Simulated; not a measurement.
# Optical spectrum of NaF (Villiaumite), level by level

How far do the settings move the optical read-outs of NaF (Villiaumite)?

Method: DFT, PBE, plane-wave PAW, default files, scalar-relativistic, independent-particle optical response without local fields.

In doubt: masses and optical values from hybrid runs of this build are listed as unsure, which bears on optical spectra.

## 1. Set-up

The structure is cubic, space group Fm-3m (No. 225). Conventional cell: a = 4.640 Å, b = 4.640 Å, c = 4.640 Å, α = 90.00°, β = 90.00°, γ = 90.00°. Na has 6 F at 2.32 Å nearest. Nearest to F lie 6 Na at 2.32 Å. Farther neighbours and most contacts between anions are not listed.

## 2. Spectrum

The spectrum is a sum over vertical transitions between filled and empty bands at the fixed density, so many empty bands are needed.

File input.yaml:

```yaml
crystal:
  lattice:
    - [0.0, 2.32, 2.32]
    - [2.32, 0.0, 2.32]
    - [2.32, 2.32, 0.0]
  atoms:
    - { symbol: Na, position: [0.0, 0.0, 0.0] }
    - { symbol: F, position: [0.5, 0.5, 0.5] }
kpoints:
  mp_grid: { grid: [8, 8, 8] }
scf:
  occupations: { method: fixed }
hamiltonian:
  xc: pbe
  pseudopotentials: { kind: paw }
output:
  optics:
    e_range: [0, 20]
    de: 0.05
    sigma: 0.15
    nscf_kmesh: { grid: [10, 10, 10] }
    bands: { spectra_wanted_up_to: 20 }
```

Command:

```sh
dft run input.yaml --threads 4 --pin off --max-ram 8192MiB --backend cpu --events-out ev --progress --plain --runs-dir out
```

Numbers of over 12 decimals in the logs are rounded to 6 here.

Output:

```text
[...]
Crystal: 2 atoms, lattice volume = 24.974 Å³
Basis set: ecut = 420 eV, 531 PW (Γ)
Bands: 12, of which v1, the nominal top of the filled ones, is band 8 counted from 1 (7 counted from 0)
[...]
Space group: Fm-3m (ITA 225), of the structure as read, at distance tolerance 2.9e-5 Å
k-points: 29 of 512
[...]
preconditioner: auto → none  [insulator: Δε(μ)=6.290 eV  Ē_g=26.381 eV  n_scr=8 (ndim 8)  ℏωp=27.8 eV  f_vac=0.108  ε∞_Penn≈2.1]
[...]
SCF 1 converged in 9 iterations: F = -2297.425309 eV  dr2 = 5.37e-12
[...]
SCF converged after 9 iterations
Free energy (F): -2297.425309 eV
[...]
Fermi energy:    0.991487 eV
[...]
(head of the table of spectra)
# eps_inf(xx yy zz) = 1.909672 1.909672 1.909672
# eps_inf_bands = all
# eps_inf_summed_bands(xx yy zz) = 1.827415 1.827415 1.827415
# eps_inf_completed(xx yy zz) = 1.909672 1.909672 1.909672
# k_sum = mesh_cells
# eps2_relative_error = 0.0016
# eps_inf_relative_error = 0.0048
# f_sum_n_eff(xx yy zz) = 5.887200 5.887200 5.887200 of n_electrons = 16.000000
# f_sum_n_eff_momentum_only(xx yy zz) = 4.309821 4.309821 4.309821
# n_bands = 20
# n_bands_set_by = photon_energy
# valid_up_to_ev = 31.971932
# evaluated_top_ev = 86.900000
# all_electron_strengths = true
# band_completion = completed
# lanczos_steps = 6
# wanted_up_to_ev = 20.000000
# change_inside_cells = 0.0003 (estimated)
```

It took 2.3 s on 4 threads of Arm Neoverse V1, shared host; peak memory 0.47 GiB; 7.5 s of CPU time.

Read-outs, printed or worked out from the files:

- electronic dielectric constant ε∞, mean over x, y and z (by symmetry where fewer were run): 1.910
- absorption onset, first axis (α over 10⁴ cm⁻¹, or the direct gap if that lies higher): 6.295 eV
- main peak of Im epsilon, first axis: 13.83 eV
- least direct gap on the mesh: 6.295 eV
- bands summed: 20
- spectra valid up to: 31.97 eV
- program's estimate of the k-sum error in Im epsilon: 0.16 %
- electrons in the f-sum: 5.887

The Im ε, any direction has structure finer than the step of the table below, so its rows give means over 1 eV, whole bins alone (the curve runs from 0 to 20 eV). Peaks (eV: height): 11.1: 1.18, 13.8: 2.58.

The Im ε, any direction by photon energy; means over each step:

```
photon energy (eV)  Im ε, any direction
                 5                    0
                 6               0.0477
                 7                0.497
                 8                0.672
                 9                0.753
                10                0.839
                11                 1.06
                12                0.851
                13                0.730
                14                 1.83
                15                0.920
                16                0.841
                17                0.763
                18                0.713
                19                0.969
```

## 3. Base functional on a coarse mesh, 8×8×8

A hybrid is affordable only on a coarse mesh and without interpolation, so the base functional is run as a yardstick in that way too.

input.yaml, the sections that differ from step 2:

```yaml
kpoints:
  mp_grid: { grid: [6, 6, 6] }
scf:
  occupations: { method: fixed }
  n_extra_bands: 12
output:
  optics:
    e_range: [0, 12]
    de: 0.05
    sigma: 0.2
    nscf_kmesh: { grid: [8, 8, 8] }
    kdotp_interpolation: "off"
    bands: scf
# crystal, hamiltonian: as in step 2
```

Output:

```text
[...]
Crystal: 2 atoms, lattice volume = 24.974 Å³
Basis set: ecut = 420 eV, 531 PW (Γ)
Bands: 20, of which v1, the nominal top of the filled ones, is band 8 counted from 1 (7 counted from 0)
[...]
k-points: 16 of 216
[...]
SCF 1 converged in 9 iterations: F = -2297.425484 eV  dr2 = 4.86e-12
[...]
SCF converged after 9 iterations
Free energy (F): -2297.425484 eV
[...]
Fermi energy:    0.991547 eV
[...]
(head of the table of spectra)
# eps_inf(xx yy zz) = 1.827475 1.827475 1.827475
# eps_inf_bands = summed_by_request
# eps_inf_summed_bands(xx yy zz) = 1.827475 1.827475 1.827475
# k_sum = mesh_points (output.optics.kdotp_interpolation: off)
# eps_inf_relative_error = 0.0013
# f_sum_n_eff(xx yy zz) = 5.889493 5.889493 5.889493 of n_electrons = 16.000000
# f_sum_n_eff_momentum_only(xx yy zz) = 4.312527 4.312527 4.312527
# n_bands = 20
# valid_up_to_ev = 31.821884
# evaluated_top_ev = 85.500000
# all_electron_strengths = true
```

Run time: 0.94 s. Hardware: 4 threads; peak memory 0.27 GiB; 2.5 s of CPU time.

Read-outs, printed or worked out from the files:

```
electronic dielectric constant ε∞, mean over x, y and z (by symmetry where fewer were run) : 1.827
spectra valid up to                                                                        : 31.82 eV
electrons in the f-sum                                                                     : 5.889
```

The sum runs over mesh points 0.29 Å⁻¹ apart with no interpolation, so peaks are partly noise of the mesh and static values carry its error.

The runs together. Table of Im ε by photon energy; read off at these points:

```
photon energy (eV)  base run  base functional on a coarse mesh, 8×8×8
               5.0         0                                        0
               6.0    2.9e-4                                   0.0163
               7.0     0.515                                    0.909
               8.0     0.675                                    0.656
               8.2     0.694                                     1.63
               9.0     0.753                                    0.548
              10.0     0.834                                    0.679
              11.0      1.15                                     1.74
              12.0     0.839                                    0.977
              13.0     0.661                                        -
              13.8      2.57                                        -
              14.0      2.16                                        -
              15.0     0.895                                        -
              16.0     0.858                                        -
              17.0     0.759                                        -
              18.0     0.711                                        -
              19.0      1.00                                        -
              20.0      1.26                                        -
```

ε∞ goes from 1.91 to 1.83 and the least direct gap stays at 6.29 eV, in 41 % of the base run's time. The lines are 0.2 eV wide here and 0.15 eV there, which moves peaks by itself. This run lacks the estimate for the higher bands; the summed bands alone gave 1.83 in the other.

## 4. Hybrid HSE06

A hybrid functional mixes in exact exchange, which opens the gap towards quasiparticle values at a higher cost.

This step: DFT, HSE06, plane-wave PAW, default files, scalar-relativistic, independent-particle optical response without local fields.

Changes to input.yaml since step 3:

```diff
@@ -14,3 +14,3 @@
 hamiltonian:
-  xc: pbe
+  xc: hse06
   pseudopotentials: { kind: paw }
@@ -22,3 +22,2 @@
     nscf_kmesh: { grid: [8, 8, 8] }
-    kdotp_interpolation: "off"
     bands: scf
```

Output:

```text
[...]
Crystal: 2 atoms, lattice volume = 24.974 Å³
Basis set: ecut = 420 eV, 531 PW (Γ)
Bands: 20, of which v1, the nominal top of the filled ones, is band 8 counted from 1 (7 counted from 0)
[...]
k-points: 16 of 216
[...]
SCF 3 converged in 6 iterations: F = -2297.435995 eV  dr2 = 4.48e-13
[...]
SCF 4 converged in 2 iterations: F = -2297.435995 eV  dr2 = 4.17e-12
[...]
Free energy (F): -2297.435995 eV
[...]
Fermi energy:    -0.693321 eV
[...]
(head of the table of spectra)
# eps_inf(xx yy zz) = 1.651850 1.651850 1.651850
# eps_inf_bands = summed_by_request
# eps_inf_summed_bands(xx yy zz) = 1.651850 1.651850 1.651850
# k_sum = mesh_points (a hybrid's exchange is known at the k-points alone)
# f_sum_n_eff(xx yy zz) = 6.333872 6.333872 6.333872 of n_electrons = 16.000000
# f_sum_n_eff_momentum_only(xx yy zz) = 3.817068 3.817068 3.817068
# n_bands = 20
# valid_up_to_ev = 27.596689
# evaluated_top_ev = 91.200000
# all_electron_strengths = true
```

Wall time 3.5 min (4 threads); peak memory 0.65 GiB.

This step gave:

| Property | Result |
| --- | --- |
| electronic dielectric constant ε∞, mean over x, y and z (by symmetry where fewer were run) | 1.652 |
| least direct gap on the mesh | 8.457 eV |
| spectra valid up to | 27.60 eV |
| electrons in the f-sum | 6.334 |

The sum runs over mesh points 0.29 Å⁻¹ apart with no interpolation, so peaks are partly noise of the mesh and static values carry its error.

The Im ε has structure finer than the step of the table below, so its rows give means over 0.25 eV, whole bins alone (the curve runs from 0 to 12 eV). Peaks (eV: height): yardstick 7.000: 0.909, 8.200: 1.63, 9.300: 1.30, 9.800: 1.06, 10.950: 1.75; hybrid HSE06 9.150: 0.714, 10.400: 1.36, 11.550: 1.10.

The runs together. Table of Im ε by photon energy; means over each step:

```
photon energy (eV)  yardstick  hybrid HSE06
              5.50          0             0
              5.75     3.8e-4             0
              6.00     0.0241             0
              6.25      0.119             0
              6.50     0.0935             0
              6.75      0.460             0
              7.00      0.854             0
              7.25      0.451             0
              7.50      0.301             0
              7.75      0.603        4.4e-6
              8.00      0.772       0.00164
              8.25       1.40        0.0407
              8.50      0.367        0.0885
              8.75      0.231         0.104
              9.00      0.581         0.518
              9.25       1.17         0.619
              9.50       1.01         0.249
              9.75      0.974         0.311
             10.00      0.726         0.465
             10.25      0.645         0.793
             10.50      0.471          1.06
             10.75       1.10         0.203
             11.00       1.69         0.240
             11.25       1.31         0.524
             11.50      0.641          1.00
             11.75      0.727         0.842
```

Against “base functional on a coarse mesh, 8×8×8”: ε∞ goes from 1.83 to 1.65 and the least direct gap goes from 6.29 to 8.46 eV, at 226 times that run's time.

## 5. Functional LDA

The cell stays as it is, so only the potential changes with the functional.

This step: DFT, LDA, plane-wave PAW, default files, scalar-relativistic, independent-particle optical response without local fields.

File input.yaml:

```yaml
crystal:
  lattice:
    - [0.0, 2.32, 2.32]
    - [2.32, 0.0, 2.32]
    - [2.32, 2.32, 0.0]
  atoms:
    - { symbol: Na, position: [0.0, 0.0, 0.0] }
    - { symbol: F, position: [0.5, 0.5, 0.5] }
kpoints:
  mp_grid: { grid: [8, 8, 8] }
scf:
  occupations: { method: fixed }
hamiltonian:
  xc: lda
  pseudopotentials: { kind: paw }
output:
  optics:
    e_range: [0, 20]
    de: 0.05
    sigma: 0.15
    nscf_kmesh: { grid: [10, 10, 10] }
    bands: { spectra_wanted_up_to: 20 }
```

Output:

```text
[...]
Crystal: 2 atoms, lattice volume = 24.974 Å³
Basis set: ecut = 420 eV, 531 PW (Γ)
Bands: 12, of which v1, the nominal top of the filled ones, is band 8 counted from 1 (7 counted from 0)
[...]
k-points: 29 of 512
[...]
SCF 1 converged in 8 iterations: F = -2263.059272 eV  dr2 = 1.80e-14
[...]
SCF converged after 8 iterations
Free energy (F): -2263.059272 eV
[...]
Fermi energy:    0.544771 eV
[...]
(head of the table of spectra)
# eps_inf(xx yy zz) = 1.967015 1.967015 1.967015
# eps_inf_bands = all
# eps_inf_summed_bands(xx yy zz) = 1.884304 1.884304 1.884304
# eps_inf_completed(xx yy zz) = 1.967015 1.967015 1.967015
# k_sum = mesh_cells
# eps2_relative_error = 0.0016
# eps_inf_relative_error = 0.0048
# f_sum_n_eff(xx yy zz) = 5.900090 5.900090 5.900090 of n_electrons = 16.000000
# f_sum_n_eff_momentum_only(xx yy zz) = 4.354360 4.354360 4.354360
# n_bands = 20
# n_bands_set_by = photon_energy
# valid_up_to_ev = 31.559835
# evaluated_top_ev = 85.750000
# all_electron_strengths = true
# band_completion = completed
# lanczos_steps = 6
# wanted_up_to_ev = 20.000000
# change_inside_cells = 0.0003 (estimated)
```

It took 2.3 s on 4 threads; peak memory 0.45 GiB; 7.4 s of CPU time.

Read-outs, printed or worked out from the files:

```
electronic dielectric constant ε∞, mean over x, y and z (by symmetry where fewer were run) : 1.967
absorption onset, first axis (α over 10⁴ cm⁻¹, or the direct gap if that lies higher)      : 5.957 eV
main peak of Im epsilon, first axis                                                        : 13.41 eV
least direct gap on the mesh                                                               : 5.957 eV
spectra valid up to                                                                        : 31.56 eV
electrons in the f-sum                                                                     : 5.900
```

The Im ε has structure finer than the step of the table below, so its rows give means over 1 eV, whole bins alone (the curve runs from 0 to 20 eV). Peaks (eV: height): base run 11.1: 1.18, 13.8: 2.58; functional LDA 10.8: 1.25, 13.4: 2.72, 19.9: 1.41.

The runs together. Table of Im ε by photon energy; means over each step:

```
photon energy (eV)  base run  functional LDA
                 5         0               0
                 6    0.0477           0.192
                 7     0.497           0.617
                 8     0.672           0.746
                 9     0.753           0.825
                10     0.839           0.953
                11      1.06            1.13
                12     0.851           0.789
                13     0.730            1.38
                14      1.83            1.47
                15     0.920           0.864
                16     0.841           0.879
                17     0.763           0.762
                18     0.713           0.759
                19     0.969            1.18
```

ε∞ goes from 1.91 to 1.97, the least direct gap goes from 6.29 to 5.96 eV, the onset goes from 6.29 to 5.96 eV and the main peak goes from 13.8 to 13.4 eV, at about the same cost.

## 6. Functional r2SCAN

r2SCAN is a meta-GGA; through the kinetic-energy density it tends to open gaps somewhat over a GGA.

This step: DFT, r2SCAN, plane-wave PAW, default files, scalar-relativistic, independent-particle optical response without local fields.

Changes to input.yaml since step 5:

```diff
@@ -13,3 +13,3 @@
 hamiltonian:
-  xc: lda
+  xc: r2scan
   pseudopotentials: { kind: paw }
```

Output:

```text
[...]
Crystal: 2 atoms, lattice volume = 24.974 Å³
Basis set: ecut = 500 eV, 609 PW (Γ), exchange–correlation on 96×96×96 points (64 copies of the dense FFT grid, shifted against one another)
Bands: 12, of which v1, the nominal top of the filled ones, is band 8 counted from 1 (7 counted from 0)
[...]
k-points: 29 of 512
[...]
SCF 1 converged in 8 iterations: F = -2301.369250 eV  dr2 = 5.66e-13
[...]
SCF converged after 8 iterations
Free energy (F): -2301.369250 eV
[...]
Fermi energy:    0.357167 eV
[...]
(head of the table of spectra)
# eps_inf(xx yy zz) = 1.817374 1.817374 1.817374
# eps_inf_bands = all
# eps_inf_summed_bands(xx yy zz) = 1.734607 1.734607 1.734607
# eps_inf_completed(xx yy zz) = 1.817374 1.817374 1.817374
# k_sum = mesh_cells
# eps2_relative_error = 0.0016
# eps_inf_relative_error = 0.0055
# f_sum_n_eff(xx yy zz) = 6.022389 6.022389 6.022389 of n_electrons = 16.000000
# f_sum_n_eff_momentum_only(xx yy zz) = 4.062866 4.062866 4.062866
# n_bands = 20
# n_bands_set_by = photon_energy
# valid_up_to_ev = 33.841700
# evaluated_top_ev = 90.450000
# all_electron_strengths = true
# band_completion = completed
# lanczos_steps = 6
# wanted_up_to_ev = 20.000000
# change_inside_cells = 0.0003 (estimated)
```

It took 3.8 s on 4 threads; peak memory 0.55 GiB; 13 s of CPU time.

Read-outs, printed or worked out from the files:

```
electronic dielectric constant ε∞, mean over x, y and z (by symmetry where fewer were run) : 1.817
absorption onset, first axis (α over 10⁴ cm⁻¹, or the direct gap if that lies higher)      : 7.113 eV
main peak of Im epsilon, first axis                                                        : 14.63 eV
centre of weight of the strongest loss peak in the window                                  : 16.10 eV
least direct gap on the mesh                                                               : 7.113 eV
spectra valid up to                                                                        : 33.84 eV
electrons in the f-sum                                                                     : 6.022
```

[end of part 1 of 2]

[Logs are printed without paths, hosts, clocks, repeated set-up lines and the standing remarks that a program may print on its own settings, such as how far it seeks lower states.]

[Hosts, paths, dates, database ids (printed as entryN), source tags and the programs' standing remarks are cut or masked in the printed files.]
